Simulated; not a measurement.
Entries from a set of simulations; values are calculated unless marked as measured.

**Monolayer T-MnO2: surface electronic structure**

The cell holds 3 atoms: 2 O and 1 Mn. Cell: a = 2.838 Å, b = 2.838 Å, c = 16.898 Å, α = 90.0°, β = 90.0°, γ = 120.0°. It derives from MnO2. How the cell was made: sheets cut from a layered crystal; 1 sheet.; then relaxed. Regions: L1, 1 atom (1 O); L2, 1 atom (1 Mn); L3, 1 atom (1 O). Vacuum lies along c.

| Quantity | Value |
| --- | --- |
| method | DFT, LDA+U, plane-wave PAW, default files, scalar-relativistic |
| program | unnamed code |
| settings of one run | cutoff 420 eV, 12×12×1 k-mesh, Fermi-Dirac occupations, smearing width 0.02 eV, collinear spin, photon energies (21.2, 60, 150, 1486.7, 9251.7) eV, gaussian fwhm 0.1 eV, lorentzian fwhm at zero 0.2 eV, lorentzian slope 0.08 eV per eV, sample temperature 300 K, light unpolarised, analyser angle 54.7 deg from the beam (unpolarised) or the polarisation (linear), emission gaussian fwhm 0.2 eV, emission angle 75 deg from the normal, DOS method Gaussian, spectral half width 0.05 eV, supercell matrix ([1, 0, 0], [0, 1, 0], [0, 0, 1]), paw, starting moments 0 4 0 μB |
| cost | 3 runs, 52 s in all on 2 threads of Arm Neoverse V2, shared host (the runs of this entry) |
| notes | The run is spin-polarised, with a total moment of 3.00 μB a cell (absolute 3.34). The program’s warnings: xc potential rough in thin density. The metal moments are parallel here, while many such compounds order antiferromagnetically, which changes gaps and band edges. The affinity uses the Kohn–Sham gap, which is too small, so the true affinity is lower and the true ionisation potential usually higher. |
| ionisation potential | 8.71 eV |
| electron affinity (Kohn–Sham) | 6.37 eV |

The valence top of monolayer T-MnO2 lies 8.71 eV below the vacuum and the lowest empty level 6.37 eV. The gap on the path is indirect, from a point between K and Γ to a point between Γ and M.

[Hosts, paths, dates, database ids (printed as entryN), source tags and the programs' standing remarks are cut or masked in the printed files.]

[Maps of the electrostatic potential energy from the program leave out the sawtooth potential of an applied field or a dipole correction, so their vacuum need not be flat; work functions include it.]
